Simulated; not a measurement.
# Rb_Al in AlN (F-43m), charge −1

Aim: the structure, spin and electronic states of Rb_Al in AlN (F-43m) with charge −1. The model is a cell of 54 host atoms with 1 Al taken out and 1 Rb put in.

Method: plane-wave PAW DFT, r2SCAN; relaxation and single points of a defect supercell at fixed charge in a uniform background.

### Step 1. Set-up

The cell holds 54 atoms: 26 Al, 27 N and 1 Rb. Its edges and angles: a = 9.269 Å, b = 9.269 Å, c = 9.269 Å, α = 60.0°, β = 60.0°, γ = 60.0°. It derives from AlN (space group F-43m). Nearest the centre at fractional (0.333, 0.667, 0.667): Rb35 at 0.00 Å, N34 at 1.89 Å, N30 at 1.89 Å, N18 at 1.89 Å, N36 at 1.89 Å, Al23 at 3.09 Å, Al31 at 3.09 Å, Al5 at 3.09 Å. The cell carries charge −1.

Coordinates:

```xyz
54
Lattice="0.0000 6.5542 6.5542 6.5542 0.0000 6.5542 6.5542 6.5542 0.0000" Properties=species:S:1:pos:R:3 pbc="T T T"
Al    0.0000    0.0000    0.0000
N     1.0924    1.0924    1.0924
Al    2.1847    2.1847    0.0000
N     3.2771    3.2771    1.0924
Al    4.3695    4.3695    0.0000
N     5.4618    5.4618    1.0924
Al    2.1847    0.0000    2.1847
N     3.2771    1.0924    3.2771
Al    4.3695    2.1847    2.1847
N     5.4618    3.2771    3.2771
Al    6.5542    4.3695    2.1847
N     7.6466    5.4618    3.2771
Al    4.3695    0.0000    4.3695
N     5.4618    1.0924    5.4618
Al    6.5542    2.1847    4.3695
N     7.6466    3.2771    5.4618
Al    8.7389    4.3695    4.3695
N     9.8313    5.4618    5.4618
Al    0.0000    2.1847    2.1847
N     1.0924    3.2771    3.2771
Al    2.1847    4.3695    2.1847
N     3.2771    5.4618    3.2771
Al    4.3695    6.5542    2.1847
N     5.4618    7.6466    3.2771
Al    2.1847    2.1847    4.3695
N     3.2771    3.2771    5.4618
Al    4.3695    4.3695    4.3695
N     5.4618    5.4618    5.4618
Al    6.5542    6.5542    4.3695
N     7.6466    7.6466    5.4618
Al    4.3695    2.1847    6.5542
N     5.4618    3.2771    7.6466
Al    6.5542    4.3695    6.5542
N     7.6466    5.4618    7.6466
Rb    8.7389    6.5542    6.5542
N     9.8313    7.6466    7.6466
Al    0.0000    4.3695    4.3695
N     1.0924    5.4618    5.4618
Al    2.1847    6.5542    4.3695
N     3.2771    7.6466    5.4618
Al    4.3695    8.7389    4.3695
N     5.4618    9.8313    5.4618
Al    2.1847    4.3695    6.5542
N     3.2771    5.4618    7.6466
Al    4.3695    6.5542    6.5542
N     5.4618    7.6466    7.6466
Al    6.5542    8.7389    6.5542
N     7.6466    9.8313    7.6466
Al    4.3695    4.3695    8.7389
N     5.4618    5.4618    9.8313
Al    6.5542    6.5542    8.7389
N     7.6466    7.6466    9.8313
Al    8.7389    8.7389    8.7389
N     9.8313    9.8313    9.8313
```

The host's dielectric constants go in as inputs: 4.64 for the electrons alone, 8.51 with the ions, computed on the host (DFPT, PBEsol, on the r2SCAN cell), and a cell off the functional's own equilibrium shifts the ionic part.

The cell's shortest repeat is 9.3 Å.

The total moment is held at 1 μB.

### Step 2. Relaxation, r2SCAN

Each atom starts 0.05 Å or so off its site in a random direction: a symmetric start keeps its symmetry, and would miss off-centre moves and Jahn–Teller distortions. Forces are taken at one point at (¼, ¼, ¼). The cell holds 1 electron more than the neutral one, with a uniform background that keeps it neutral on the whole. The electron count is odd, so at least one spin is unpaired; this run locks the moment at 1 μB.

The input, qm1_M1.relax/input.yaml:

```yaml
crystal:
  lattice:
    - [0.0, 6.55418986, 6.55418986]
    - [6.55418986, 0.0, 6.55418986]
    - [6.55418986, 6.55418986, 0.0]
  atoms:
    - { symbol: Al, position: [0.0, 0.0, 0.0] }
    - { symbol: "N", position: [0.08333333, 0.08333333, 0.08333333] }
    - { symbol: Al, position: [0.0, 0.0, 0.33333333] }
    - { symbol: "N", position: [0.08333333, 0.08333333, 0.41666667] }
    - { symbol: Al, position: [0.0, 0.0, 0.66666667] }
    - { symbol: "N", position: [0.08333333, 0.08333333, 0.75] }
    - { symbol: Al, position: [0.0, 0.33333333, 0.0] }
    - { symbol: "N", position: [0.08333333, 0.41666667, 0.08333333] }
    - { symbol: Al, position: [0.0, 0.33333333, 0.33333333] }
    - { symbol: "N", position: [0.08333333, 0.41666667, 0.41666667] }
    - { symbol: Al, position: [0.0, 0.33333333, 0.66666667] }
    - { symbol: "N", position: [0.08333333, 0.41666667, 0.75] }
    - { symbol: Al, position: [0.0, 0.66666667, 0.0] }
    - { symbol: "N", position: [0.08333333, 0.75, 0.08333333] }
    - { symbol: Al, position: [0.0, 0.66666667, 0.33333333] }
    - { symbol: "N", position: [0.08333333, 0.75, 0.41666667] }
    - { symbol: Al, position: [0.0, 0.66666667, 0.66666667] }
    - { symbol: "N", position: [0.08333333, 0.75, 0.75] }
    - { symbol: Al, position: [0.33333333, 0.0, 0.0] }
    - { symbol: "N", position: [0.41666667, 0.08333333, 0.08333333] }
    - { symbol: Al, position: [0.33333333, 0.0, 0.33333333] }
    - { symbol: "N", position: [0.41666667, 0.08333333, 0.41666667] }
    - { symbol: Al, position: [0.33333333, 0.0, 0.66666667] }
    - { symbol: "N", position: [0.41666667, 0.08333333, 0.75] }
    - { symbol: Al, position: [0.33333333, 0.33333333, 0.0] }
    - { symbol: "N", position: [0.41666667, 0.41666667, 0.08333333] }
    - { symbol: Al, position: [0.33333333, 0.33333333, 0.33333333] }
    - { symbol: "N", position: [0.41666667, 0.41666667, 0.41666667] }
    - { symbol: Al, position: [0.33333333, 0.33333333, 0.66666667] }
    - { symbol: "N", position: [0.41666667, 0.41666667, 0.75] }
    - { symbol: Al, position: [0.33333333, 0.66666667, 0.0] }
    - { symbol: "N", position: [0.41666667, 0.75, 0.08333333] }
    - { symbol: Al, position: [0.33333333, 0.66666667, 0.33333333] }
    - { symbol: "N", position: [0.41666667, 0.75, 0.41666667] }
    - { symbol: Rb, position: [0.33333333, 0.66666667, 0.66666667] }
    - { symbol: "N", position: [0.41666667, 0.75, 0.75] }
    - { symbol: Al, position: [0.66666667, 0.0, 0.0] }
    - { symbol: "N", position: [0.75, 0.08333333, 0.08333333] }
    - { symbol: Al, position: [0.66666667, 0.0, 0.33333333] }
    - { symbol: "N", position: [0.75, 0.08333333, 0.41666667] }
    - { symbol: Al, position: [0.66666667, 0.0, 0.66666667] }
    - { symbol: "N", position: [0.75, 0.08333333, 0.75] }
    - { symbol: Al, position: [0.66666667, 0.33333333, 0.0] }
    - { symbol: "N", position: [0.75, 0.41666667, 0.08333333] }
    - { symbol: Al, position: [0.66666667, 0.33333333, 0.33333333] }
    - { symbol: "N", position: [0.75, 0.41666667, 0.41666667] }
    - { symbol: Al, position: [0.66666667, 0.33333333, 0.66666667] }
    - { symbol: "N", position: [0.75, 0.41666667, 0.75] }
    - { symbol: Al, position: [0.66666667, 0.66666667, 0.0] }
    - { symbol: "N", position: [0.75, 0.75, 0.08333333] }
    - { symbol: Al, position: [0.66666667, 0.66666667, 0.33333333] }
    - { symbol: "N", position: [0.75, 0.75, 0.41666667] }
    - { symbol: Al, position: [0.66666667, 0.66666667, 0.66666667] }
    - { symbol: "N", position: [0.75, 0.75, 0.75] }
  host:
    repeats: [3, 3, 3]
    atoms:
      - { symbol: Al, position: [0.0, 0.0, 0.0] }
      - { symbol: "N", position: [0.25, 0.25, 0.25] }
total_charge: -1
basis:
  ecutwfc: 500
  xc_grid: 2
hamiltonian:
  xc: r2scan
  pseudopotentials: { kind: paw, paw: { folder: soft_1 } }
kpoints:
  mp_grid: { grid: [1, 1, 1], shift: [0.25, 0.25, 0.25] }
magnetization:
  spin_polarized: true
  initial_magnetization: 1
  spin_locking: { lock_magnetization: hard }
scf:
  occupations: { method: fixed }
  max_iter: 80
output:
  forces: true
  charged_corrections:
    epsilon: 4.64
    static_epsilon: 8.51
    defect_position: [0.333333, 0.666667, 0.666667]
relax:
  f_tol: 0.02
  max_steps: 80
  random_displacement: { amplitude: 0.05, seed: 6611 }
checkpoint:
  write: "../qm1_M1.relax.run"
  compress: false
  write_wavefunctions: true
  write_every: 100000
```

Run with:

```
> dft run input.yaml --threads 4 --pin off --max-ram 7536MiB --backend cpu --events-out ev --progress --plain --runs-dir out
```

Numbers of over 12 decimals in the logs are rounded to 6 here.

The log of the run:

```text
[... repeated set-up lines and file paths are left out, and long positions are rounded to six places ...]
Warning: This run holds its total moment fixed (magnetization.spin_locking.lock_magnetization: hard) and mixes its density by anderson or broyden (scf.mixing.algorithm, typed or taken by auto). [...]
Engine: dft, aarch64-unknown-linux-gnu
Pseudopotentials: kind: paw
Pseudopotential: Al, paw, valence charge 3, recommended cutoff 500 eV (meta_gga), soft_1/Al.paw
Pseudopotential: N, paw, valence charge 5, recommended cutoff 500 eV (meta_gga), soft_1/N.paw
Pseudopotential: Rb, paw, valence charge 9, recommended cutoff 500 eV (meta_gga), soft_1/Rb.paw
Functional definition: r2SCAN
  parameter k0 = 0.174
  parameter k1 = 0.065
  parameter a1 = 4.9479
  exchange = r2scan_x(k0 = k0, k1 = k1, a1 = a1)
  correlation = r2scan_c
Crystal: 54 atoms, lattice volume = 563.102 Å³
Basis set: ecut = 500 eV, 14331 PW (Γ), exchange–correlation on 144×144×144 points (8 copies of the dense FFT grid, shifted against one another)
Bands: 166, of which v1, the nominal top of the filled ones, is band 112 counted from 1 (111 counted from 0)
Symmetry: 1 space group operations
k-points: 1
Non-local potential: Al, projectors of the file, l = 0: 2, l = 1: 2, l = 2: 1
Non-local potential: N, projectors of the file, l = 0: 2, l = 1: 2, l = 2: 1
Non-local potential: Rb, projectors of the file, l = 0: 3, l = 1: 2, l = 2: 2
PAW form: soft (Blöchl's): semilocal exchange-correlation on the pseudo side does not see the compensation charge
PAW frozen core: Al, regenerated for the run's functional (the file was generated under x = pbe(κ = 0.804, μ = 0.219515), c = pbe(β = 0.066725))
PAW frozen core: N, regenerated for the run's functional (the file was generated under x = pbe(κ = 0.804, μ = 0.219515), c = pbe(β = 0.066725))
PAW frozen core: Rb, regenerated for the run's functional (the file was generated under x = pbe(κ = 0.804, μ = 0.219515), c = pbe(β = 0.066725))
PAW one-centre angular grid: Al, 302 points (default); XC on 160 Gauss nodes
PAW one-centre angular grid: N, 302 points (default); XC on 160 Gauss nodes
PAW one-centre angular grid: Rb, 302 points (default); XC on 160 Gauss nodes
Initial density: superposition of atomic densities (chi_scale 0.1, normalization cell, long waves kept (reshape's long-wave potential 0.11 eV rms))
Starting moments: Σ|m| = 1 μB on 54 of 54 sites
Initial wavefunctions: pseudopotential atomic-orbital guess
Functional: x = r2scan, c = r2scan; τ floored in thin density (d = 2e-4 eV/Å³)
SCF iter   1: F=—  HF=-27801.765723 eV  |F-HF|=—  |Δ(HF+E_count)|=         —  Δρ=6.73e-2 (↑6.73e-2 ↓6.56e-2)  dr2=1.31e2  dr2_τ=3.72e0  dr2_m=2.45e-1  M=1.000 μB ∫|m|=1.011 μB  β_m=1.20  ethr=3.10e-3  ⟨swp⟩=5.0  Hψ=1148  notcnv=0  defer=100
preconditioner: auto → Resta (q_TF=auto, 2.338 Å⁻¹)  ε∞=3.3  [insulator: Δε(μ)=0.053 eV  Ē_g=15.179 eV  n_scr=112 (ndim 8)  ℏωp=23.3 eV  f_vac=0.000  ε∞_Penn≈3.3]
spin=Collinear: Resta preconditioning applied to the charge; magnetization (m = ρ↑ − ρ↓) channel mixes plain (no charge-response kernel on spin).
SCF iter   2: F=—  HF=-27777.221334 eV  |F-HF|=—  |Δ(HF+E_count)|=    2.45e1  Δρ=3.50e-2 (↑3.49e-2 ↓3.50e-2)  dr2=3.76e1  dr2_τ=2.70e-1  dr2_m=7.47e-3  M=1.000 μB ∫|m|=1.141 μB  β_m=1.20  ethr=3.10e-3  ⟨swp⟩=3.0  Hψ=586  notcnv=0  defer=103  κ⁻¹=1.0e0(r=1)
SCF iter   3: F=—  HF=-27772.616399 eV  |F-HF|=—  |Δ(HF+E_count)|=    4.60e0  Δρ=1.78e-2 (↑1.78e-2 ↓1.76e-2)  dr2=4.51e0  dr2_τ=4.92e-2  dr2_m=6.29e-3  M=1.000 μB ∫|m|=1.191 μB  β_m=1.20  ethr=3.10e-3  ⟨swp⟩=3.0  Hψ=585  notcnv=0  defer=101  κ⁻¹=6.6e-2(r=2)
SCF iter   4: F=—  HF=-27773.034903 eV  |F-HF|=—  |Δ(HF+E_count)|=   4.19e-1  Δρ=1.18e-2 (↑1.18e-2 ↓1.18e-2)  dr2=1.66e0  dr2_τ=2.28e-2  dr2_m=8.37e-4  M=1.000 μB ∫|m|=1.181 μB  β_m=1.20  ethr=2.02e-3  ⟨swp⟩=1.5  Hψ=351  notcnv=0  defer=104  κ⁻¹=7.1e-3(r=3)
SCF iter   5: F=—  HF=-27773.166206 eV  |F-HF|=—  |Δ(HF+E_count)|=   1.31e-1  Δρ=2.21e-3 (↑2.21e-3 ↓2.19e-3)  dr2=7.46e-2  dr2_τ=1.35e-3  dr2_m=1.72e-3  M=1.000 μB ∫|m|=1.168 μB  β_m=1.20  ethr=7.47e-4  ⟨swp⟩=2.0  Hψ=407  notcnv=0  defer=100  κ⁻¹=3.7e-4(r=4)
SCF iter   6: F=—  HF=-27773.175368 eV  |F-HF|=—  |Δ(HF+E_count)|=   9.16e-3  Δρ=1.01e-3 (↑9.74e-4 ↓1.01e-3)  dr2=1.63e-2  dr2_τ=2.63e-4  dr2_m=3.74e-4  M=1.000 μB ∫|m|=1.173 μB  β_m=1.20  ethr=3.34e-5  ⟨swp⟩=2.5  Hψ=572  notcnv=0  defer=105  κ⁻¹=1.9e-4(r=5)
SCF iter   7: F=—  HF=-27773.179031 eV  |F-HF|=—  |Δ(HF+E_count)|=   3.66e-3  Δρ=6.72e-4 (↑5.24e-4 ↓6.72e-4)  dr2=4.88e-3  dr2_τ=7.40e-5  dr2_m=1.77e-4  M=1.000 μB ∫|m|=1.173 μB  β_m=1.20  ethr=7.33e-6  ⟨swp⟩=2.5  Hψ=460  notcnv=0  defer=105  κ⁻¹=4.2e-5(r=6)
SCF iter   8: F=—  HF=-27773.179775 eV  |F-HF|=—  |Δ(HF+E_count)|=   7.43e-4  Δρ=5.41e-4 (↑3.63e-4 ↓5.41e-4)  dr2=2.76e-3  dr2_τ=2.70e-5  dr2_m=1.09e-4  M=1.000 μB ∫|m|=1.174 μB  β_m=1.20  ethr=2.19e-6  ⟨swp⟩=2.0  Hψ=459  notcnv=0  defer=105  κ⁻¹=8.5e-6(r=7)
SCF iter   9: F=—  HF=-27773.179949 eV  |F-HF|=—  |Δ(HF+E_count)|=   1.74e-4  Δρ=3.96e-4 (↑2.83e-4 ↓3.96e-4)  dr2=1.67e-3  dr2_τ=9.92e-6  dr2_m=3.13e-5  M=1.000 μB ∫|m|=1.174 μB  β_m=1.20  ethr=1.24e-6  ⟨swp⟩=2.0  Hψ=459  notcnv=0  defer=105  κ⁻¹=2.2e-6(r=8)
[...]
relax step   7: F+E_penalty+E_count = -27783.12131471 eV  Δ(F+E_penalty+E_count) = -4.424e-3 eV  max|allowed force component| = 3.208e-2 eV/Å  Δτ_max = 0.0271 Å  (10 SCF iters, accepted)
[...]
relax step   8: F+E_penalty+E_count = -27783.12202642 eV  Δ(F+E_penalty+E_count) = -7.117e-4 eV  max|allowed force component| = 1.947e-2 eV/Å  Δτ_max = 0.0210 Å  (8 SCF iters, accepted)
NSCF: frozen V_eff on 1 k-points
the band table was solved once a step of the walk had ended and its energy, with any forces and stress, was formed, with the checks that follow a solve (1878 applications of the Hamiltonian). They found nothing against the state; [...]
iter 1 solved again at ethr=2.70e-11 eV; its pass at ethr=3.10e-3 eV (dr2=6.02e-8 eV) is discarded
SCF iter   1: F=—  HF=-27783.122026 eV  |F-HF|=—  |Δ(HF+E_count)|=         —  Δρ=2.48e-6 (↑2.45e-6 ↓2.48e-6)  dr2=6.02e-8  dr2_τ=9.61e-10  dr2_m=3.85e-10  M=1.000 μB ∫|m|=1.155 μB  β_m=1.20  ethr=2.70e-11  ⟨swp⟩=1.0  Hψ=922  notcnv=0
SCF iter   2: F=-27783.122026 eV  HF=-27783.122026 eV  |F-HF|=2.59e-8  |Δ(HF+E_count)|=   1.98e-8  Δρ=1.82e-6 (↑1.82e-6 ↓1.82e-6)  dr2=3.31e-8  dr2_τ=4.96e-10  dr2_m=2.40e-11  M=1.000 μB ∫|m|=1.155 μB  ethr=2.70e-11  ⟨swp⟩=3.0  Hψ=730  notcnv=0
SCF 9 converged in 2 iterations: F = -27783.122026 eV  dr2 = 3.31e-8
NSCF: frozen V_eff on 1 k-points
the band table was solved once a step of the walk had ended and its energy, with any forces and stress, was formed, with the checks that follow a solve (1267 applications of the Hamiltonian). They found nothing against the state; [...]
SCF converged after 2 iterations
Stability not checked: this state was not tested for a lower state beside it, because the mixer in use, unlike msr1, does not test its closes by its own steps (another_mixer; see scf.mixing.algorithm and scf.lower_state_search)
Magnetization: 1.0000 μB (112.0000 up, 111.0000 down)
Absolute magnetization: 1.1571 μB (∫|ρ↑−ρ↓|, with the PAW one-centre terms)
Spin contamination: 0.0062 ħ² per cell (⟨S²⟩ above its minimum at these occupations)
Per-site moments (μB) at R_I (Å): [(2.5468790190685773e-5, 0.781051), (-0.000259131, 0.782663), (-8.179182228280543e-6, 0.780040), [... 51 left out ...]
Free energy (F): -27783.122026 eV
Harris-Foulkes:  -27783.122026 eV  (|F-HF|=2.59e-8)
Internal energy: -27783.122026 eV  (E = F + TS)
E sigma→0 (E₀):  -27783.122026 eV
Fermi energy:    8.647561 (↑ 8.568152, ↓ 8.647561) eV
--- Per-component energies (eV) ---
  E_band       = 334.740359
  E_kinetic    = 4467.186505
  E_local      = -6062.684033  (includes V_loc(G=0)·N_el)
  E_nonlocal   = 1365.261748
  E_hartree    = 2206.752619
  E_xc         = -2699.871398
  E_vxc        = -3315.732153  (∫ρ·V_xc dr)
  E_paw        = -18504.726438  (= ΣΔE_a)
  E_vpaw       = -709.118853  (= ΣTr[D̂ρ^β])
  E_aug_tail   = -0.000186  (compensation charges beyond the density's cutoff)
  E_vtau       = 176.322034  (kinetic-family band-sum trace: ∫τ·v_τ [+ j·A + Jᵃ·Aᵃ] dr)
  E_ewald      = -8552.532855
  E_core_change = -2.507988  (= ΣΔE_core)
  E_smearing   = -0.000000  (= −TS)
  E_closure    = -0.000000  (closes the sum)
  E_deformation_potential = -17.613179  (in the stress; not in F)
  Σ components = -27783.122026   (vs F -27783.122026, Δ=0.00e0)
--- Forces (eV/Å), atoms counted from 1 ---
  atom   1  Al     0.00017671     0.00114597     0.00153713
  atom   2  N     -0.00005816     0.00190500    -0.00019469
  [... 2 atoms left out ...]
  atom   5  Al     0.00002175    -0.00006330     0.01028678
  [... 7 atoms left out ...]
  atom  13  Al     0.00731806     0.00302824     0.00009430
  [... 4 atoms left out ...]
  atom  18  N     -0.00056119    -0.00612313    -0.00613407
  [... 4 atoms left out ...]
  atom  23  Al     0.00272839     0.01104496     0.00263579
  [... 6 atoms left out ...]
  atom  30  N     -0.00117427    -0.00258655    -0.00126613
  atom  31  Al     0.00348319     0.00398202     0.00947100
  [... 2 atoms left out ...]
  atom  34  N     -0.00709912    -0.00681083     0.00407299
  atom  35  Rb    -0.00215341     0.00049211    -0.00455841
  atom  36  N      0.00278396    -0.00119232     0.00307951
  [... 16 atoms left out ...]
  atom  53  Al     0.00766475     0.00346346     0.00055842
  [... 1 atom left out ...]
  max |Σ_I F_I| component: 3.78e-2 eV/Å
--- Charged-cell corrections in eV (Makov–Payne, q = -1.000 e, ε = 8.510) ---
  F (periodic)     = -27783.122026  (uncorrected; the corrections below are reported, never added to it)
  E_corr1          = +0.295917  (monopole, q²α_M/2εL)
  F Makov-Payne    = -27782.826110  (F + E_corr1; no measured alignment; for a localised charge, not one spread in a band: unchecked)
  no potential alignment in this run, which stands beside a crystal: run the host's input off dft write-host-input, and read the two finished runs by dft place-levels (neither reads a slab, a wire or a sheet, whose cell leaves a vacuum)
--- Band table (eV) ---
  k-point 0 ↑: bands = ["-17.7940", "-8.8320", "-8.2132", "-7.8264", [... 158 left out ...] "18.6453", "18.6602", "18.6617", "18.7932"]
  k-point 0 ↓: bands = ["-17.6924", "-8.7303", "-8.0030", "-7.6111", [... 158 left out ...] "18.6668", "18.6682", "18.6723", "18.8263"]
--- Relaxed structure (8 steps of the walk, 7 accepted, 0 SCFs on fresh bases) ---
  F+E_penalty+E_count = -27783.12202642 eV   max|allowed force component| = 1.947e-2 eV/Å
  atoms:
    - { symbol: Al, position: [0.000574, -0.001556, -0.000991] }
    - { symbol: N, position: [0.083916, 0.082289, 0.082778] }
    [... 2 atoms left out ...]
    - { symbol: Al, position: [-0.005196, -0.001403, 0.667628] }
    [... 7 atoms left out ...]
    - { symbol: Al, position: [-0.005073, 0.667004, -0.000889] }
    [... 4 atoms left out ...]
    - { symbol: N, position: [0.036157, 0.764177, 0.764709] }
    [... 4 atoms left out ...]
    - { symbol: Al, position: [0.332523, 0.012066, 0.665312] }
    [... 6 atoms left out ...]
    - { symbol: N, position: [0.431911, 0.368486, 0.764670] }
    - { symbol: Al, position: [0.332548, 0.664805, 0.012521] }
    [... 2 atoms left out ...]
    - { symbol: N, position: [0.431937, 0.764162, 0.368957] }
    - { symbol: Rb, position: [0.344643, 0.677028, 0.677415] }
    - { symbol: N, position: [0.444368, 0.776653, 0.777146] }
    [... 16 atoms left out ...]
    - { symbol: Al, position: [0.679751, 0.664811, 0.665334] }
    [... 1 atom left out ...]
```

The job ended after 2.4 min (4 threads of Arm Neoverse V2, shared host; peak memory 1.8 GiB; 9.3 min of CPU time).

Step by step:

| step | energy less that of the first step (eV) | largest force component (eV/Å) |
| --- | --- | --- |
| 1 | 0.0000 | 6.9895 |
| 2 | -6.4280 | 3.5456 |
| 3 | -9.3718 | 1.4979 |
| 4 | -9.9250 | 0.2086 |
| 5 | -9.9367 | 0.0836 |
| 6 | -9.9075 | 0.3227 |
| 7 | -9.9412 | 0.0321 |
| 8 | -9.9419 | 0.0195 |

Relaxation step 6 was tried and not accepted.

The atoms that moved most (Å, from the sites as typed, ahead of the random displacement, the mean shift of all atoms taken out):

| atom | dx | dy | dz | length |
| --- | --- | --- | --- | --- |
| N36 | 0.355 | 0.355 | 0.355 | 0.615 |
| N18 | 0.192 | -0.217 | -0.218 | 0.362 |
| N34 | -0.218 | -0.217 | 0.192 | 0.362 |
| N30 | -0.217 | 0.191 | -0.217 | 0.362 |
| Rb35 | 0.141 | 0.140 | 0.141 | 0.243 |
| Al23 | 0.073 | -0.019 | 0.072 | 0.104 |
| Al53 | -0.019 | 0.072 | 0.072 | 0.104 |
| Al31 | 0.072 | 0.072 | -0.019 | 0.104 |

The largest force component ends at 0.0195 eV/Å, within the tolerance of 0.02 eV/Å. The energy fell by 9.94 eV, counted from the randomly displaced start.

Neighbours of Rb35 at the end:

| atom | distance (Å) |
| --- | --- |
| N36 | 2.263 |
| N34 | 2.348 |
| N18 | 2.348 |
| N30 | 2.348 |
| Al23 | 2.997 |
| Al31 | 2.998 |
| Al53 | 2.998 |
| Al21 | 3.125 |
| Al13 | 3.125 |
| Al5 | 3.125 |
| Al51 | 3.125 |
| Al25 | 3.126 |
| Al47 | 3.126 |

(Part 1 of 2 ends here.)

[Logs are printed without paths, hosts, clocks, repeated set-up lines and the standing remarks that a program may print on its own settings, such as how far it seeks lower states.]

[Hosts, paths, dates, database ids (printed as entryN), source tags and the programs' standing remarks are cut or masked in the printed files.]

[A defect's name tells the site on which it was built; relaxed atoms can leave that site.]

[For some hosts the program warned that the k-mesh of the response run may be too coarse for force constants and the static dielectric constant; such warnings are not shown here.]
